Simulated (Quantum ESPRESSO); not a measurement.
## TlCl: deformation potentials from strained cells

Aim: how do the band edges of TlCl move and split under small strains? The cell was relaxed beforehand at this level; its volume lies 11.0 % under that of the starting entry.

Calculated with Quantum ESPRESSO 7.5; DFT LDA, scalar-relativistic, plane waves, PseudoDojo norm-conserving pseudopotentials.

### Step 1. The structure

It takes space group Fm-3m (No. 225, cubic). The conventional cell has a = 6.194 Å, b = 6.194 Å, c = 6.194 Å, α = 90.00°, β = 90.00°, γ = 90.00°. Nearest to Tl lie 6 Cl at 3.10 Å. Nearest to Cl lie 6 Tl at 3.10 Å. Farther neighbours and most contacts between anions are not listed.

### Step 2. Ground state

The self-consistent density of the unstrained cell, on which its band runs build.

scf.in reads:

```
 &control
    calculation='scf',
    prefix='x',
    outdir='./tmp',
    pseudo_dir='./pseudo',
    tprnfor=.true.,
    tstress=.true.,
 /
 &system
    ibrav=0,
    nat=2,
    ntyp=2,
    ecutwfc=62.0,
    occupations='fixed',
    nbnd=12,
 /
 &electrons
    conv_thr=1.0d-12,
    mixing_beta=0.7,
    electron_maxstep=100,
 /
ATOMIC_SPECIES
 Tl    204.3800  Tl.upf
 Cl     35.4500  Cl.upf
CELL_PARAMETERS angstrom
     0.000000000    3.096905610    3.096905610
     3.096905610    0.000000000    3.096905610
     3.096905610    3.096905610    0.000000000
ATOMIC_POSITIONS crystal
 Tl     0.000000000   0.000000000   0.000000000
 Cl     0.500000000   0.500000000   0.500000000
K_POINTS automatic
 6 6 6 0 0 0
```

The run is started by

```console
> OMP_NUM_THREADS=1 mpirun -n 4 pw.x -nk 4 -in scf.in > scf.out
```

Log:

```text
Program PWSCF v.7.5

     This program is part of the open-source Quantum ESPRESSO suite
     for quantum simulation of materials; please cite
         "P. Giannozzi et al., J. Phys.:Condens. Matter 21 395502 (2009);
         "P. Giannozzi et al., J. Phys.:Condens. Matter 29 465901 (2017);
         "P. Giannozzi et al., J. Chem. Phys. 152 154105 (2020);
     in publications or presentations arising from this work. More details at

     Message from routine setup:
[...]
Total force =     0.000000     Total SCF correction =     0.000000

     Computing stress (Cartesian axis) and pressure

          total   stress  (Ry/bohr**3)                   (kbar)     P=       -0.16
  -0.00000106  -0.00000000  -0.00000000           -0.16       -0.00       -0.00
  -0.00000000  -0.00000106   0.00000000           -0.00       -0.16        0.00
  -0.00000000  -0.00000000  -0.00000106           -0.00       -0.00       -0.16

     Writing all to output data dir ./tmp/x.save/ :
     XML data file, charge density, pseudopotentials, collected wavefunctions

   JOB DONE.
[key lines of the parts left out:]
!    total energy              =    -154.27936546 Ry
convergence has been achieved in  11 iterations
```

It took 4.1 s on 4 MPI ranks of Arm Neoverse V2, shared host; peak memory 0.08 GiB.

Numbers from this step:

```
free energy                  : -2099.0777 eV
energy per atom              : -1049.5389 eV
volume per atom              : 29.70 Å³
pressure                     : -0.016 GPa
gap on the ground-state mesh : 1.730 eV
```

At this level the gap is 1.73 eV on the k-mesh of the self-consistent run, which can miss the band edges.

### Step 3. Effective masses

The curvature is taken from levels at small steps around each extremum, in 13 directions and at two step lengths.

bands.in reads:

```
 &control
  verbosity = 'high'
    calculation='bands',
    prefix='x',
    outdir='./tmp',
    pseudo_dir='./pseudo',
 /
 &system
  nbnd = 18
    ibrav=0,
    nat=2,
    ntyp=2,
    ecutwfc=62.0,
    occupations='fixed',
 /
 &electrons
  diago_full_acc = .true.
  diago_thr_init = 1.0d-9
    conv_thr=1.0d-12,
    mixing_beta=0.7,
    electron_maxstep=100,
 /
ATOMIC_SPECIES
 Tl    204.3800  Tl.upf
 Cl     35.4500  Cl.upf
CELL_PARAMETERS angstrom
     0.000000000    3.096905610    3.096905610
     3.096905610    0.000000000    3.096905610
     3.096905610    3.096905610    0.000000000
ATOMIC_POSITIONS crystal
 Tl     0.000000000   0.000000000   0.000000000
 Cl     0.500000000   0.500000000   0.500000000
K_POINTS crystal
 106
   0.000000000  0.000000000 -0.500000000 1
   0.000000000  0.019715513 -0.480284487 1
   0.019715513  0.000000000 -0.480284487 1
   0.019715513  0.019715513 -0.500000000 1
   0.013940973  0.013940973 -0.472118053 1
  -0.013940973  0.013940973 -0.500000000 1
   0.013940973  0.027881947 -0.486059027 1
  -0.013940973  0.000000000 -0.486059027 1
      [... 98 more points cut here ...]
```

The run is started by

```console
> OMP_NUM_THREADS=1 mpirun -n 4 pw.x -nk 4 -in bands.in > bands.out
```

Log:

```text
[banner, memory and clock lines left out]
Program PWSCF v.7.5

     Atomic positions and unit cell read from directory:
     ./tmp/x.save/

     Message from routine setup:
     using ibrav=0 with symmetry is DISCOURAGED, use correct ibrav instead

     G-vector sticks info

     bravais-lattice index     =            0
     lattice parameter (alat)  =       8.2764  a.u.
     unit-cell volume          =     400.8764 (a.u.)^3
     number of atoms/cell      =            2
     number of atomic types    =            2
     number of electrons       =        20.00
[...]
-9.1406  -4.9311  -4.9302  -4.8859  -4.8029  -4.8026  -0.7614   2.9125
[...]
16.5231  18.2714

          k =-0.3536-0.3257 0.3536 (  3305 PWs)   bands (ev):

[...]
16.5231  18.2714

          k =-0.3536-0.3536 0.3814 (  3305 PWs)   bands (ev):

[...]
16.5231  18.2714

     [... levels at further points cut ...]
          k =-0.3214-0.3857 0.3214 (  3299 PWs)   bands (ev):

    -9.1410  -4.9290  -4.9272  -4.8848  -4.8032  -4.8024  -0.7473   2.8811
     2.9049   5.0557   6.9271   9.4704   9.4828  14.3044  16.3084  16.5258
    16.5278  18.2519

     XML data file, pseudopotentials, collected wavefunctions
```

Run time: 18 s. Hardware: 4 MPI ranks; peak memory 0.08 GiB; 72 s of CPU time.

This step gave:

```
gap                             : 1.730 eV
least direct gap at the extrema : 1.730 eV
```

Principal masses from central differences at 0.008 and 0.03 1/Å; none where several bands meet, where no mass tensor could be fitted or where the gap at the point is too small for a parabola; 0.04 and 0.08 1/Å away from Γ, extrapolated to zero step, since the plane-wave count jumps with k. Band extrema:

| band | point | k1 | k2 | k3 | valleys in the zone | degeneracy | E - E_VBM (eV) | direct gap there (eV) | m1 (m_e) | m2 (m_e) | m3 (m_e) | DOS mass of one valley (m_e) | conductivity mass (m_e) | non-parabolicity (1/eV) |
| --- | --- | --- | --- | --- | --- | --- | --- | --- | --- | --- | --- | --- | --- | --- |
| conduction | L | 0 | 0 | -0.5 | 4 | 1 | 1.73 | 1.73 | 0.228 | 0.334 | 0.334 | 0.294 | 0.289 | - |
| valence | L | 0 | 0 | -0.5 | 4 | 1 | 0 | 1.73 | 0.302 | 0.372 | 0.372 | 0.347 | 0.345 | - |

The refined gap is 1.730 eV, within a few meV of the value on the ground-state mesh. Spin–orbit coupling is left out, and with these heavy atoms it can move the edges and change the masses.

### Step 4. Ground state of the strained cell: uniform, +1 %

Uniform scaling of the cell gives the volume potentials and the stiffness against it.

The cell differs from the one that the last finished run ended in (a 4.380 → 4.423 Å, b 4.380 → 4.423 Å, c 4.380 → 4.423 Å).

Edit scf.in of step 2 so:

```diff
@@ -17,3 +17,3 @@
  &electrons
-    conv_thr=1.0d-12,
+    conv_thr=1.0d-10,
     mixing_beta=0.7,
@@ -25,5 +25,5 @@
 CELL_PARAMETERS angstrom
-     0.000000000    3.096905610    3.096905610
-     3.096905610    0.000000000    3.096905610
-     3.096905610    3.096905610    0.000000000
+     0.000000000    3.127874666    3.127874666
+     3.127874666    0.000000000    3.127874666
+     3.127874666    3.127874666    0.000000000
 ATOMIC_POSITIONS crystal
```

The run is started by

```console
> OMP_NUM_THREADS=1 mpirun -n 4 pw.x -nk 4 -in scf.in > scf.out
```

Log:

```text
[banner, memory and clock lines left out]
Program PWSCF v.7.5

     Message from routine setup:
     using ibrav=0 with symmetry is DISCOURAGED, use correct ibrav instead

     G-vector sticks info

     bravais-lattice index     =            0
     lattice parameter (alat)  =       8.3592  a.u.
     unit-cell volume          =     413.0234 (a.u.)^3
     number of atoms/cell      =            2
     number of atomic types    =            2
     number of electrons       =        20.00
[...]
atom    2 type  2   force =     0.00000000   -0.00000000    0.00000000

     Total force =     0.000000     Total SCF correction =     0.000000

     Computing stress (Cartesian axis) and pressure

          total   stress  (Ry/bohr**3)                   (kbar)     P=       -8.32
  -0.00005654   0.00000000  -0.00000000           -8.32        0.00       -0.00
   0.00000000  -0.00005654   0.00000000            0.00       -8.32        0.00
   0.00000000   0.00000000  -0.00005654            0.00        0.00       -8.32

     XML data file, charge density, pseudopotentials, collected wavefunctions
[key lines of the parts left out:]
!    total energy              =    -154.27902270 Ry
convergence has been achieved in  10 iterations
```

Run time: 3.9 s. Hardware: 4 MPI ranks; peak memory 0.24 GiB; 15 s of CPU time.

The run ends at a pressure of -0.83 GPa.

### Step 5. Strained cell: uniform, +1 %

The levels at the band extrema in this cell.

bands.in reads:

```
 &control
  verbosity = 'high'
    calculation='bands',
    prefix='x',
    outdir='./tmp',
    pseudo_dir='./pseudo',
 /
 &system
  nbnd = 16
    ibrav=0,
    nat=2,
    ntyp=2,
    ecutwfc=62.0,
    occupations='fixed',
 /
 &electrons
  diago_full_acc = .true.
  diago_thr_init = 1.0d-9
    conv_thr=1.0d-10,
    mixing_beta=0.7,
    electron_maxstep=100,
 /
ATOMIC_SPECIES
 Tl    204.3800  Tl.upf
 Cl     35.4500  Cl.upf
CELL_PARAMETERS angstrom
     0.000000000    3.127874666    3.127874666
     3.127874666    0.000000000    3.127874666
     3.127874666    3.127874666    0.000000000
ATOMIC_POSITIONS crystal
 Tl     0.000000000   0.000000000   0.000000000
 Cl     0.500000000   0.500000000   0.500000000
K_POINTS crystal
 8
   0.000000000  0.500000000  0.000000000 1
   0.500000000  0.000000000  0.000000000 1
   0.000000000  0.000000000  0.500000000 1
   0.500000000  0.500000000  0.500000000 1
   0.000000000  0.500000000  0.000000000 1
   0.500000000  0.000000000  0.000000000 1
   0.000000000  0.000000000  0.500000000 1
   0.500000000  0.500000000  0.500000000 1
```

The run is started by

```console
> OMP_NUM_THREADS=1 mpirun -n 4 pw.x -nk 4 -in bands.in > bands.out
```

Log:

```text
[banner, memory and clock lines left out]
Program PWSCF v.7.5

     Atomic positions and unit cell read from directory:
     ./tmp/x.save/

     Message from routine setup:
     using ibrav=0 with symmetry is DISCOURAGED, use correct ibrav instead

     G-vector sticks info

     bravais-lattice index     =            0
     lattice parameter (alat)  =       8.3592  a.u.
     unit-cell volume          =     413.0234 (a.u.)^3
     number of atoms/cell      =            2
     number of atomic types    =            2
     number of electrons       =        20.00
[...]
k =-0.3536 0.3536 0.3536 (  3426 PWs)   bands (ev):

    -9.3762  -5.2654  -5.2654  -5.2256  -5.1525  -5.1525  -0.9831   2.6456
[...]
k = 0.3536 0.3536-0.3536 (  3426 PWs)   bands (ev):

[...]
k = 0.3536 0.3536 0.3536 (  3426 PWs)   bands (ev):

[...]
[... levels at further points cut ...]
          k = 0.3536 0.3536 0.3536 (  3426 PWs)   bands (ev):

    -9.3762  -5.2654  -5.2654  -5.2256  -5.1525  -5.1525  -0.9831   2.6456
     2.6456   4.6870   6.5422   9.0928   9.0928  13.8447  16.0502  16.1491

     XML data file, pseudopotentials, collected wavefunctions
```

The job ended after 1.9 s (4 MPI ranks; peak memory 0.24 GiB; 7.2 s of CPU time).

From the highest filled level of the list; bands 1 to 10 are filled. Levels at the listed points:

| k1 | k2 | k3 | band 8 (eV) | band 9 (eV) | band 10 (eV) | band 11 (eV) | band 12 (eV) | band 13 (eV) |
| --- | --- | --- | --- | --- | --- | --- | --- | --- |
| 0 | 0.5 | 0 | -2.041 | -2.041 | 0 | 1.855 | 4.406 | 4.406 |
| 0.5 | 0 | 0 | -2.041 | -2.041 | 0 | 1.855 | 4.406 | 4.406 |
| 0 | 0 | 0.5 | -2.041 | -2.041 | 0 | 1.855 | 4.406 | 4.406 |
| 0.5 | 0.5 | 0.5 | -2.041 | -2.041 | 0 | 1.855 | 4.406 | 4.406 |
| 0 | 0.5 | 0 | -2.041 | -2.041 | 0 | 1.855 | 4.406 | 4.406 |
| 0.5 | 0 | 0 | -2.041 | -2.041 | 0 | 1.855 | 4.406 | 4.406 |
| 0 | 0 | 0.5 | -2.041 | -2.041 | 0 | 1.855 | 4.406 | 4.406 |
| 0.5 | 0.5 | 0.5 | -2.041 | -2.041 | 0 | 1.855 | 4.406 | 4.406 |

### Step 6. Ground state of the strained cell: uniform, -1 %

The same strain reversed: the difference of the two runs gives the linear term.

The cell differs from the one that the last finished run ended in (a 4.423 → 4.336 Å, b 4.423 → 4.336 Å, c 4.423 → 4.336 Å).

Edit scf.in of step 4 so:

```diff
@@ -25,5 +25,5 @@
 CELL_PARAMETERS angstrom
-     0.000000000    3.127874666    3.127874666
-     3.127874666    0.000000000    3.127874666
-     3.127874666    3.127874666    0.000000000
+     0.000000000    3.065936554    3.065936554
+     3.065936554    0.000000000    3.065936554
+     3.065936554    3.065936554    0.000000000
 ATOMIC_POSITIONS crystal
```

The run is started by

```console
> OMP_NUM_THREADS=1 mpirun -n 4 pw.x -nk 4 -in scf.in > scf.out
```

Log:

```text
[banner, memory and clock lines left out]
Program PWSCF v.7.5

     Message from routine setup:
     using ibrav=0 with symmetry is DISCOURAGED, use correct ibrav instead

     G-vector sticks info

     bravais-lattice index     =            0
     lattice parameter (alat)  =       8.1936  a.u.
     unit-cell volume          =     388.9700 (a.u.)^3
     number of atoms/cell      =            2
     number of atomic types    =            2
     number of electrons       =        20.00
[...]
atom    2 type  2   force =     0.00000000    0.00000000   -0.00000000

     Total force =     0.000000     Total SCF correction =     0.000000

     Computing stress (Cartesian axis) and pressure

          total   stress  (Ry/bohr**3)                   (kbar)     P=        9.42
   0.00006400  -0.00000000  -0.00000000            9.42       -0.00       -0.00
  -0.00000000   0.00006400  -0.00000000           -0.00        9.42       -0.00
  -0.00000000  -0.00000000   0.00006400           -0.00       -0.00        9.42

     XML data file, charge density, pseudopotentials, collected wavefunctions
[key lines of the parts left out:]
!    total energy              =    -154.27898461 Ry
convergence has been achieved in   9 iterations
```

Wall time 3.7 s (4 MPI ranks); peak memory 0.24 GiB.

The run ends at a pressure of 0.94 GPa.

### Step 7. Strained cell: uniform, -1 %

Edit bands.in of step 5 so:

```diff
@@ -26,5 +26,5 @@
 CELL_PARAMETERS angstrom
-     0.000000000    3.127874666    3.127874666
-     3.127874666    0.000000000    3.127874666
-     3.127874666    3.127874666    0.000000000
+     0.000000000    3.065936554    3.065936554
+     3.065936554    0.000000000    3.065936554
+     3.065936554    3.065936554    0.000000000
 ATOMIC_POSITIONS crystal
```

The run is started by

```console
> OMP_NUM_THREADS=1 mpirun -n 4 pw.x -nk 4 -in bands.in > bands.out
```

Log:

```text
[banner, memory and clock lines left out]
Program PWSCF v.7.5

     Atomic positions and unit cell read from directory:
     ./tmp/x.save/

     Message from routine setup:
     using ibrav=0 with symmetry is DISCOURAGED, use correct ibrav instead

     G-vector sticks info

     bravais-lattice index     =            0
     lattice parameter (alat)  =       8.1936  a.u.
     unit-cell volume          =     388.9700 (a.u.)^3
     number of atoms/cell      =            2
     number of atomic types    =            2
     number of electrons       =        20.00
[...]
k =-0.3536 0.3536 0.3536 (  3214 PWs)   bands (ev):

    -8.8934  -4.5880  -4.5880  -4.5370  -4.4414  -4.4414  -0.5419   3.2188
[...]
k = 0.3536 0.3536-0.3536 (  3214 PWs)   bands (ev):

[...]
k = 0.3536 0.3536 0.3536 (  3214 PWs)   bands (ev):

[...]
[... levels at further points cut ...]
          k = 0.3536 0.3536 0.3536 (  3214 PWs)   bands (ev):

    -8.8934  -4.5880  -4.5880  -4.5370  -4.4414  -4.4414  -0.5419   3.2188
     3.2188   5.5784   7.1738   9.8085   9.8085  14.7512  16.8866  16.8866

     XML data file, pseudopotentials, collected wavefunctions
```

The job ended after 1.9 s (4 MPI ranks; peak memory 0.24 GiB).

From the highest filled level of the list; bands 1 to 10 are filled. Levels at the listed points:

| k1 | k2 | k3 | band 8 (eV) | band 9 (eV) | band 10 (eV) | band 11 (eV) | band 12 (eV) | band 13 (eV) |
| --- | --- | --- | --- | --- | --- | --- | --- | --- |
| 0 | 0.5 | 0 | -2.36 | -2.36 | 0 | 1.595 | 4.23 | 4.23 |
| 0.5 | 0 | 0 | -2.36 | -2.36 | 0 | 1.595 | 4.23 | 4.23 |
| 0 | 0 | 0.5 | -2.36 | -2.36 | 0 | 1.595 | 4.23 | 4.23 |
| 0.5 | 0.5 | 0.5 | -2.36 | -2.36 | 0 | 1.595 | 4.23 | 4.23 |
| 0 | 0.5 | 0 | -2.36 | -2.36 | 0 | 1.595 | 4.23 | 4.23 |
| 0.5 | 0 | 0 | -2.36 | -2.36 | 0 | 1.595 | 4.23 | 4.23 |
| 0 | 0 | 0.5 | -2.36 | -2.36 | 0 | 1.595 | 4.23 | 4.23 |
| 0.5 | 0.5 | 0.5 | -2.36 | -2.36 | 0 | 1.595 | 4.23 | 4.23 |

### Step 8. Ground state of the strained cell: along z, +1 %

A stretch along z lowers the symmetry: it can split degenerate edges and shift valleys on the z axis against those on x and y.

The cell differs from the one that the last finished run ended in (a 4.336 → 4.402 Å, b 4.336 → 4.402 Å, c 4.336 → 4.380 Å, γ 60.0 → 59.7°).

Edit scf.in of step 6 so:

```diff
@@ -25,5 +25,5 @@
 CELL_PARAMETERS angstrom
-     0.000000000    3.065936554    3.065936554
-     3.065936554    0.000000000    3.065936554
-     3.065936554    3.065936554    0.000000000
+     0.000000000    3.096905610    3.127874666
+     3.096905610    0.000000000    3.127874666
+     3.096905610    3.096905610    0.000000000
 ATOMIC_POSITIONS crystal
```

The run is started by

```console
> OMP_NUM_THREADS=1 mpirun -n 4 pw.x -nk 4 -in scf.in > scf.out
```

Log:

```text
[banner, memory and clock lines left out]
Program PWSCF v.7.5

     Message from routine setup:
     using ibrav=0 with symmetry is DISCOURAGED, use correct ibrav instead

     G-vector sticks info

     bravais-lattice index     =            0
     lattice parameter (alat)  =       8.3179  a.u.
     unit-cell volume          =     404.8852 (a.u.)^3
     number of atoms/cell      =            2
     number of atomic types    =            2
     number of electrons       =        20.00
[...]
atom    2 type  2   force =     0.00000000    0.00000000    0.00000000

     Total force =     0.000000     Total SCF correction =     0.000000

     Computing stress (Cartesian axis) and pressure

          total   stress  (Ry/bohr**3)                   (kbar)     P=       -2.93
  -0.00000830  -0.00000000   0.00000000           -1.22       -0.00        0.00
  -0.00000000  -0.00000830   0.00000000           -0.00       -1.22        0.00
  -0.00000000   0.00000000  -0.00004321           -0.00        0.00       -6.36

     XML data file, charge density, pseudopotentials, collected wavefunctions
[key lines of the parts left out:]
!    total energy              =    -154.27928041 Ry
convergence has been achieved in  10 iterations
```

The job ended after 6.7 s (4 MPI ranks; peak memory 0.24 GiB).

The run ends at a pressure of -0.29 GPa.

### Step 9. Strained cell: along z, +1 %

Edit bands.in of step 7 so:

```diff
@@ -26,5 +26,5 @@
 CELL_PARAMETERS angstrom
-     0.000000000    3.065936554    3.065936554
-     3.065936554    0.000000000    3.065936554
-     3.065936554    3.065936554    0.000000000
+     0.000000000    3.096905610    3.127874666
+     3.096905610    0.000000000    3.127874666
+     3.096905610    3.096905610    0.000000000
 ATOMIC_POSITIONS crystal
```

The run is started by

```console
> OMP_NUM_THREADS=1 mpirun -n 4 pw.x -nk 4 -in bands.in > bands.out
```

Log:

```text
[banner, memory and clock lines left out]
Program PWSCF v.7.5

     Atomic positions and unit cell read from directory:
     ./tmp/x.save/

     Message from routine setup:
     using ibrav=0 with symmetry is DISCOURAGED, use correct ibrav instead

     G-vector sticks info

     bravais-lattice index     =            0
     lattice parameter (alat)  =       8.3179  a.u.
     unit-cell volume          =     404.8852 (a.u.)^3
     number of atoms/cell      =            2
     number of atomic types    =            2
     number of electrons       =        20.00
[...]
k =-0.3553 0.3553 0.3518 (  3332 PWs)   bands (ev):

    -9.2199  -5.0438  -5.0428  -4.9999  -4.9217  -4.9184  -0.8396   2.8232
[...]
k = 0.3553 0.3553-0.3518 (  3332 PWs)   bands (ev):

[...]
k = 0.3553 0.3553 0.3518 (  3332 PWs)   bands (ev):

[...]
[... levels at further points cut ...]
          k = 0.3553 0.3553 0.3518 (  3332 PWs)   bands (ev):

    -9.2199  -5.0438  -5.0428  -4.9999  -4.9217  -4.9184  -0.8396   2.8232
     2.8374   4.9764   6.7475   9.2968   9.3568  14.1392  16.3283  16.3631

     XML data file, pseudopotentials, collected wavefunctions
```

The job ended after 2.2 s (4 MPI ranks; peak memory 0.24 GiB).

From the highest filled level of the list; bands 1 to 10 are filled. Levels at the listed points:

| k1 | k2 | k3 | band 8 (eV) | band 9 (eV) | band 10 (eV) | band 11 (eV) | band 12 (eV) | band 13 (eV) |
| --- | --- | --- | --- | --- | --- | --- | --- | --- |
| 0 | 0.5 | 0 | -2.153 | -2.139 | 0 | 1.771 | 4.32 | 4.38 |
| 0.5 | 0 | 0 | -2.153 | -2.139 | 0 | 1.771 | 4.32 | 4.38 |
| 0 | 0 | 0.5 | -2.153 | -2.139 | 0 | 1.771 | 4.32 | 4.38 |
| 0.5 | 0.5 | 0.5 | -2.153 | -2.139 | 0 | 1.771 | 4.32 | 4.38 |
| 0 | 0.5 | 0 | -2.153 | -2.139 | 0 | 1.771 | 4.32 | 4.38 |
| 0.5 | 0 | 0 | -2.153 | -2.139 | 0 | 1.771 | 4.32 | 4.38 |
| 0 | 0 | 0.5 | -2.153 | -2.139 | 0 | 1.771 | 4.32 | 4.38 |
| 0.5 | 0.5 | 0.5 | -2.153 | -2.139 | 0 | 1.771 | 4.32 | 4.38 |

[end of part 1 of 2]

[Launcher and loader lines and one remark on files are left out of these logs.]

[Logs are printed without paths, hosts, clocks, repeated set-up lines and the standing remarks that a program may print on its own settings, such as how far it seeks lower states.]

[Hosts, paths, dates, database ids (printed as entryN), source tags and the programs' standing remarks are cut or masked in the printed files.]
